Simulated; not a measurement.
# Preparing SrAl2S4 (Cccm) as a host crystal, part 3 of 3

Aim: the runs on the perfect crystal SrAl2S4 (Cccm) that a defect calculation needs first.

Plane-wave PAW DFT, PBEsol; single point of the host's primitive cell on a dense mesh (the session's first sound run).

So far: Set-up; Primitive cell on a dense mesh; Self-consistent run; Defect free supercell relaxed from its symmetric sites.

**5. Defect free supercell relaxed from displaced atoms**

This step: plane-wave PAW DFT, PBEsol; relaxation of the defect-free supercell from random displacements, a test of the host's stability.

pristine.rattled/input.yaml reads:

```yaml
crystal:
  lattice:
    - [0.0, 10.3668170904, 10.4147745214]
    - [5.9170856315, 0.0, 10.4147745214]
    - [5.9170856315, 10.3668170904, 0.0]
  atoms:
    - { symbol: Sr, position: [0.375, 0.875, 0.125] }
    - { symbol: Sr, position: [0.375, 0.875, 0.625] }
    - { symbol: Sr, position: [0.875, 0.375, 0.125] }
    - { symbol: Sr, position: [0.875, 0.375, 0.625] }
    - { symbol: Sr, position: [0.125, 0.625, 0.375] }
    - { symbol: Sr, position: [0.125, 0.625, 0.875] }
    - { symbol: Sr, position: [0.625, 0.125, 0.375] }
    - { symbol: Sr, position: [0.625, 0.125, 0.875] }
    - { symbol: Al, position: [0.1186093923, 0.8813906077, 0.1198136814] }
    - { symbol: Al, position: [0.1186093923, 0.8813906077, 0.6198136814] }
    - { symbol: Al, position: [0.6186093923, 0.3813906077, 0.1198136814] }
    - { symbol: Al, position: [0.6186093923, 0.3813906077, 0.6198136814] }
    - { symbol: Al, position: [0.3813906077, 0.6186093923, 0.3801863186] }
    - { symbol: Al, position: [0.3813906077, 0.6186093923, 0.8801863186] }
    - { symbol: Al, position: [0.8813906077, 0.1186093923, 0.3801863186] }
    - { symbol: Al, position: [0.8813906077, 0.1186093923, 0.8801863186] }
    - { symbol: Al, position: [0.3698136814, 0.1301863186, 0.3686093923] }
    - { symbol: Al, position: [0.3698136814, 0.1301863186, 0.8686093923] }
    - { symbol: Al, position: [0.8698136814, 0.6301863186, 0.3686093923] }
    - { symbol: Al, position: [0.8698136814, 0.6301863186, 0.8686093923] }
    - { symbol: Al, position: [0.1301863186, 0.3698136814, 0.1313906077] }
    - { symbol: Al, position: [0.1301863186, 0.3698136814, 0.6313906077] }
    - { symbol: Al, position: [0.6301863186, 0.8698136814, 0.1313906077] }
    - { symbol: Al, position: [0.6301863186, 0.8698136814, 0.6313906077] }
    - { symbol: S, position: [0.3236361532, 0.6763638468, 0.0910671662] }
    - { symbol: S, position: [0.3236361532, 0.6763638468, 0.5910671662] }
    - { symbol: S, position: [0.8236361532, 0.1763638468, 0.0910671662] }
    - { symbol: S, position: [0.8236361532, 0.1763638468, 0.5910671662] }
    - { symbol: S, position: [0.1763638468, 0.8236361532, 0.4089328338] }
    - { symbol: S, position: [0.1763638468, 0.8236361532, 0.9089328338] }
    - { symbol: S, position: [0.6763638468, 0.3236361532, 0.4089328338] }
    - { symbol: S, position: [0.6763638468, 0.3236361532, 0.9089328338] }
    - { symbol: S, position: [0.3410671662, 0.1589328338, 0.0736361532] }
    - { symbol: S, position: [0.3410671662, 0.1589328338, 0.5736361532] }
    - { symbol: S, position: [0.8410671662, 0.6589328338, 0.0736361532] }
    - { symbol: S, position: [0.8410671662, 0.6589328338, 0.5736361532] }
    - { symbol: S, position: [0.1589328338, 0.3410671662, 0.4263638468] }
    - { symbol: S, position: [0.1589328338, 0.3410671662, 0.9263638468] }
    - { symbol: S, position: [0.6589328338, 0.8410671662, 0.4263638468] }
    - { symbol: S, position: [0.6589328338, 0.8410671662, 0.9263638468] }
    - { symbol: S, position: [0.4174309579, 0.9174309579, 0.3325690421] }
    - { symbol: S, position: [0.4174309579, 0.9174309579, 0.8325690421] }
    - { symbol: S, position: [0.9174309579, 0.4174309579, 0.3325690421] }
    - { symbol: S, position: [0.9174309579, 0.4174309579, 0.8325690421] }
    - { symbol: S, position: [0.0825690421, 0.0825690421, 0.1674309579] }
    - { symbol: S, position: [0.0825690421, 0.0825690421, 0.6674309579] }
    - { symbol: S, position: [0.5825690421, 0.5825690421, 0.1674309579] }
    - { symbol: S, position: [0.5825690421, 0.5825690421, 0.6674309579] }
    - { symbol: S, position: [0.0825690421, 0.5825690421, 0.1674309579] }
    - { symbol: S, position: [0.0825690421, 0.5825690421, 0.6674309579] }
    - { symbol: S, position: [0.5825690421, 0.0825690421, 0.1674309579] }
    - { symbol: S, position: [0.5825690421, 0.0825690421, 0.6674309579] }
    - { symbol: S, position: [0.4174309579, 0.4174309579, 0.3325690421] }
    - { symbol: S, position: [0.4174309579, 0.4174309579, 0.8325690421] }
    - { symbol: S, position: [0.9174309579, 0.9174309579, 0.3325690421] }
    - { symbol: S, position: [0.9174309579, 0.9174309579, 0.8325690421] }
basis:
  ecutwfc: 700
  xc_grid: 2
hamiltonian:
  xc: pbesol
kpoints:
  mp_grid: { grid: [1, 1, 1] }
scf:
  occupations: { method: fermi_dirac, width: 0.01 }
  max_iter: 80
output:
  forces: true
relax:
  f_tol: 0.01
  max_steps: 120
  random_displacement: { amplitude: 0.08, seed: 57 }
checkpoint:
  write: "../pristine.rattled.run"
  compress: false
  write_wavefunctions: false
  write_every: 100000
```

The run is started by

```
> dft run input.yaml --threads 4 --pin off --max-ram 7536MiB --backend cpu --events-out ev --progress --plain --runs-dir out
```

Numbers of over 12 decimals in the logs are rounded to 6 here.

Output:

```text
[...]
Crystal: 56 atoms, lattice volume = 1277.713 Å³
Basis set: ecut = 700 eV, 53781 PW (Γ), exchange–correlation on 256×216×216 points (8 copies of the dense FFT grid, shifted against one another)
Bands: 216, of which v1, the nominal top of the filled ones, is band 160 counted from 1 (159 counted from 0)
Symmetry: 1 space group operations
k-points: 1
[...]
SCF iter   1: F=—  HF=-64728.390540 eV  |F-HF|=—  |Δ(HF+E_count)|=         —  Δρ=3.63e-3  dr2=2.64e-1  ethr=1.77e-3  ⟨swp⟩=8.0  Hψ=1184  notcnv=0  defer=32
[...]
SCF iter   6: F=-64728.321069 eV  HF=-64728.321068 eV  |F-HF|=1.20e-7  |Δ(HF+E_count)|=   2.57e-6  Δρ=4.43e-6  dr2=4.63e-7  ethr=7.81e-10  ⟨swp⟩=4.0  Hψ=700  notcnv=0
SCF 1 converged in 6 iterations: F = -64728.321069 eV  dr2 = 4.63e-7
[...]
relax step   1: F+E_penalty+E_count = -64728.32106855 eV  Δ(F+E_penalty+E_count) = +0.000e0 eV  max|allowed force component| = 1.483e0 eV/Å  Δτ_max = 0.0000 Å  (6 SCF iters, dr2 threshold 2.50e-6 eV, accepted)
[... the SCF cycles and remarks between the steps are left out from here to the last step ...]
relax step   2: F+E_penalty+E_count = -64729.24810494 eV  Δ(F+E_penalty+E_count) = -9.270e-1 eV  max|allowed force component| = 5.530e-1 eV/Å  Δτ_max = 0.1529 Å  (6 SCF iters, dr2 threshold 1.00e-4 eV, accepted)
relax step   3: F+E_penalty+E_count = -64729.52577925 eV  Δ(F+E_penalty+E_count) = -2.777e-1 eV  max|allowed force component| = 6.901e-2 eV/Å  Δτ_max = 0.0926 Å  (5 SCF iters, dr2 threshold 1.91e-5 eV, accepted)
relax step   4: F+E_penalty+E_count = -64729.52967359 eV  Δ(F+E_penalty+E_count) = -3.894e-3 eV  max|allowed force component| = 4.221e-3 eV/Å  Δτ_max = 0.0155 Å  (5 SCF iters, dr2 threshold 2.98e-7 eV, accepted)
[...]
SCF iter   2: F=-64729.529674 eV  HF=-64729.529674 eV  |F-HF|=6.59e-8  |Δ(HF+E_count)|=   4.53e-6  Δρ=1.81e-6  dr2=6.29e-8  ethr=3.13e-11  ⟨swp⟩=3.0  Hψ=634  notcnv=0
SCF 5 converged in 2 iterations: F = -64729.529674 eV  dr2 = 6.29e-8
relax step   5: F+E_penalty+E_count = -64729.52967365 eV  Δ(F+E_penalty+E_count) = -6.273e-8 eV  max|allowed force component| = 4.219e-3 eV/Å  Δτ_max = 0.0000 Å  (2 SCF iters, accepted)
SCF converged after 2 iterations
Free energy (F): -64729.529674 eV
[...]
Internal energy: -64729.529674 eV  (E = F + TS)
E sigma→0 (E₀):  -64729.529674 eV
Fermi energy:    6.336842 eV
[...]
--- Forces (eV/Å), atoms counted from 1 ---
  atom   1  Sr     0.00176363    -0.00223842     0.00044427
  atom   2  Sr     0.00162453     0.00048862    -0.00142477
  atom   3  Sr    -0.00167940    -0.00076136     0.00110660
  atom   4  Sr     0.00041331    -0.00012366    -0.00137820
  atom   5  Sr     0.00196132    -0.00201146     0.00214901
  atom   6  Sr    -0.00053208     0.00019893     0.00116004
  atom   7  Sr    -0.00096057     0.00119590     0.00139914
  atom   8  Sr    -0.00011658    -0.00014093    -0.00106710
  atom   9  Al    -0.00142064     0.00077496     0.00012015
  atom  10  Al     0.00153030    -0.00146317    -0.00021467
  atom  11  Al     0.00160541    -0.00157817     0.00384646
  atom  12  Al    -0.00148989    -0.00052404     0.00003061
  atom  13  Al    -0.00191731    -0.00234804    -0.00056993
  atom  14  Al     0.00028237     0.00031198     0.00015069
  atom  15  Al     0.00221980     0.00032135     0.00036704
  atom  16  Al    -0.00132356    -0.00133237     0.00153907
  atom  17  Al     0.00087414     0.00047423    -0.00213878
  atom  18  Al    -0.00078131    -0.00028471     0.00033686
  atom  19  Al    -0.00060493     0.00113600     0.00133614
  atom  20  Al    -0.00059576     0.00151920     0.00039296
  atom  21  Al     0.00160828     0.00021525    -0.00032041
  atom  22  Al    -0.00030884     0.00165219    -0.00227371
  atom  23  Al    -0.00149358    -0.00069015    -0.00154448
  atom  24  Al     0.00024741     0.00093115     0.00030729
  atom  25  S      0.00042077    -0.00010636     0.00106136
  atom  26  S     -0.00115075    -0.00087525     0.00031703
  atom  27  S     -0.00049856     0.00013524     0.00012018
  atom  28  S     -0.00086789     0.00077589    -0.00041274
  atom  29  S     -0.00023881     0.00038486     0.00056375
  atom  30  S      0.00053038    -0.00033868     0.00079111
  atom  31  S     -0.00107613     0.00056550    -0.00074472
  atom  32  S      0.00018212     0.00066142    -0.00125617
  atom  33  S     -0.00067416    -0.00057152    -0.00157703
  atom  34  S      0.00003711     0.00140934     0.00099745
  atom  35  S      0.00218291     0.00182770    -0.00069445
  atom  36  S      0.00188993    -0.00096086    -0.00153714
  atom  37  S     -0.00072683     0.00126270     0.00074430
  atom  38  S      0.00217977     0.00083884    -0.00083780
  atom  39  S     -0.00054526    -0.00168167     0.00241886
  atom  40  S      0.00114794     0.00232114    -0.00028910
[...]
atom  45  S      0.00100228    -0.00042720    -0.00096960
  atom  46  S     -0.00192810    -0.00050145    -0.00102041
  atom  47  S      0.00146572     0.00066263    -0.00140052
  atom  48  S     -0.00150517     0.00009342    -0.00140066
  atom  49  S     -0.00266855     0.00031325    -0.00156547
  atom  50  S     -0.00080176     0.00218759     0.00201207
  atom  51  S      0.00113235    -0.00055785     0.00399112
  atom  52  S      0.00088601    -0.00128142     0.00160607
  atom  53  S     -0.00025069    -0.00011419    -0.00421881
  atom  54  S      0.00006238    -0.00096989     0.00023071
  atom  55  S      0.00091967    -0.00163749    -0.00307985
  atom  56  S      0.00057442    -0.00172751    -0.00116849
  max |Σ_I F_I| component: 4.60e-5 eV/Å
--- Relaxed structure (5 steps of the walk, 5 accepted, 0 SCFs on fresh bases) ---
  F+E_penalty+E_count = -64729.52967365 eV   max|allowed force component| = 4.219e-3 eV/Å
  atoms:
    - { symbol: Sr, position: [0.375234, 0.875477, 0.124987] }
    - { symbol: Sr, position: [0.375179, 0.875597, 0.624985] }
    - { symbol: Sr, position: [0.875139, 0.375583, 0.125036] }
    - { symbol: Sr, position: [0.875201, 0.375547, 0.624964] }
    - { symbol: Sr, position: [0.125275, 0.625456, 0.374931] }
    - { symbol: Sr, position: [0.125119, 0.625555, 0.875008] }
    - { symbol: Sr, position: [0.625066, 0.125592, 0.375149] }
    - { symbol: Sr, position: [0.625233, 0.125587, 0.874966] }
    - { symbol: Al, position: [0.118926, 0.881828, 0.119900] }
    - { symbol: Al, position: [0.119016, 0.881789, 0.619905] }
    - { symbol: Al, position: [0.618962, 0.381708, 0.119949] }
    - { symbol: Al, position: [0.618918, 0.381877, 0.619923] }
    - { symbol: Al, position: [0.381486, 0.619350, 0.380155] }
    - { symbol: Al, position: [0.381373, 0.619351, 0.880155] }
    - { symbol: Al, position: [0.881433, 0.119373, 0.380094] }
    - { symbol: Al, position: [0.881429, 0.119285, 0.880211] }
    - { symbol: Al, position: [0.370041, 0.130724, 0.368686] }
    - { symbol: Al, position: [0.370070, 0.130681, 0.868823] }
    - { symbol: Al, position: [0.869971, 0.630702, 0.368800] }
    - { symbol: Al, position: [0.869911, 0.630721, 0.868699] }
    - { symbol: Al, position: [0.130257, 0.370516, 0.131204] }
    - { symbol: Al, position: [0.130187, 0.370535, 0.631162] }
    - { symbol: Al, position: [0.630257, 0.870454, 0.131187] }
    - { symbol: Al, position: [0.630281, 0.870391, 0.631311] }
    - { symbol: S, position: [0.323859, 0.676840, 0.091060] }
    - { symbol: S, position: [0.323934, 0.676838, 0.591084] }
    - { symbol: S, position: [0.823871, 0.176797, 0.091137] }
    - { symbol: S, position: [0.823881, 0.176923, 0.591016] }
    - { symbol: S, position: [0.176517, 0.824240, 0.409024] }
    - { symbol: S, position: [0.176439, 0.824267, 0.909015] }
    - { symbol: S, position: [0.676438, 0.324335, 0.409022] }
    - { symbol: S, position: [0.676515, 0.324230, 0.909012] }
    - { symbol: S, position: [0.341162, 0.159658, 0.073754] }
    - { symbol: S, position: [0.341079, 0.159630, 0.573682] }
    - { symbol: S, position: [0.841178, 0.659516, 0.073566] }
    - { symbol: S, position: [0.841260, 0.659503, 0.573650] }
    - { symbol: S, position: [0.159134, 0.341603, 0.426175] }
    - { symbol: S, position: [0.159202, 0.341556, 0.926219] }
    - { symbol: S, position: [0.659034, 0.841595, 0.426424] }
    - { symbol: S, position: [0.659053, 0.841687, 0.926237] }
    - { symbol: S, position: [0.417564, 0.918077, 0.332502] }
    - { symbol: S, position: [0.417586, 0.918044, 0.832622] }
    - { symbol: S, position: [0.917592, 0.418028, 0.332546] }
    - { symbol: S, position: [0.917539, 0.418021, 0.832485] }
    - { symbol: S, position: [0.082772, 0.083115, 0.167422] }
    - { symbol: S, position: [0.082713, 0.083141, 0.667554] }
    - { symbol: S, position: [0.582800, 0.583051, 0.167390] }
    - { symbol: S, position: [0.582681, 0.583192, 0.667536] }
    - { symbol: S, position: [0.082558, 0.583267, 0.167475] }
    - { symbol: S, position: [0.082548, 0.583214, 0.667429] }
    - { symbol: S, position: [0.582766, 0.083037, 0.167443] }
    - { symbol: S, position: [0.582770, 0.083023, 0.667486] }
    - { symbol: S, position: [0.417639, 0.418058, 0.332642] }
    - { symbol: S, position: [0.417641, 0.418012, 0.832571] }
    - { symbol: S, position: [0.917661, 0.918044, 0.332595] }
    - { symbol: S, position: [0.917711, 0.917966, 0.832554] }
```

Run time: 24 s. Hardware: 4 threads of Intel Xeon Platinum 8559C (Emerald Rapids), shared host; peak memory 2.5 GiB; 89 s of CPU time.

Step by step:

```
step  energy less that of the first step (eV)  largest force component (eV/Å)
   1                                   0.0000                          1.4833
   2                                  -0.9270                          0.5530
   3                                  -1.2047                          0.0690
   4                                  -1.2086                          0.0042
   5                                  -1.2086                          0.0042
```

The relaxation ends 22 meV an atom lower than the displaced start, with a largest force component of 0.0042 eV/Å.

**6. Results**

- supercell relaxed in its symmetry less the displaced and relaxed one: 0.000 eV
- energy an atom at the zone centre alone less that on the dense mesh: 0.005 eV

In words: Step 5: The energy fell by 1.209 eV from the randomly displaced start; the atoms end within 0.005 Å of the sites as typed, once the mean shift is taken out. The displaced cell ends within 0.01 eV of the symmetric one relaxed in its symmetry, so no lower structure shows in this supercell. All at zero temperature.

[Logs are printed without paths, hosts, clocks, repeated set-up lines and the standing remarks that a program may print on its own settings, such as how far it seeks lower states.]

[Hosts, paths, dates, database ids (printed as entryN), source tags and the programs' standing remarks are cut or masked in the printed files.]

[Runs of the host that timed out are not shown.]

[For some hosts the program warned that the k-mesh of the response run may be too coarse for force constants and the static dielectric constant; such warnings are not always shown.]
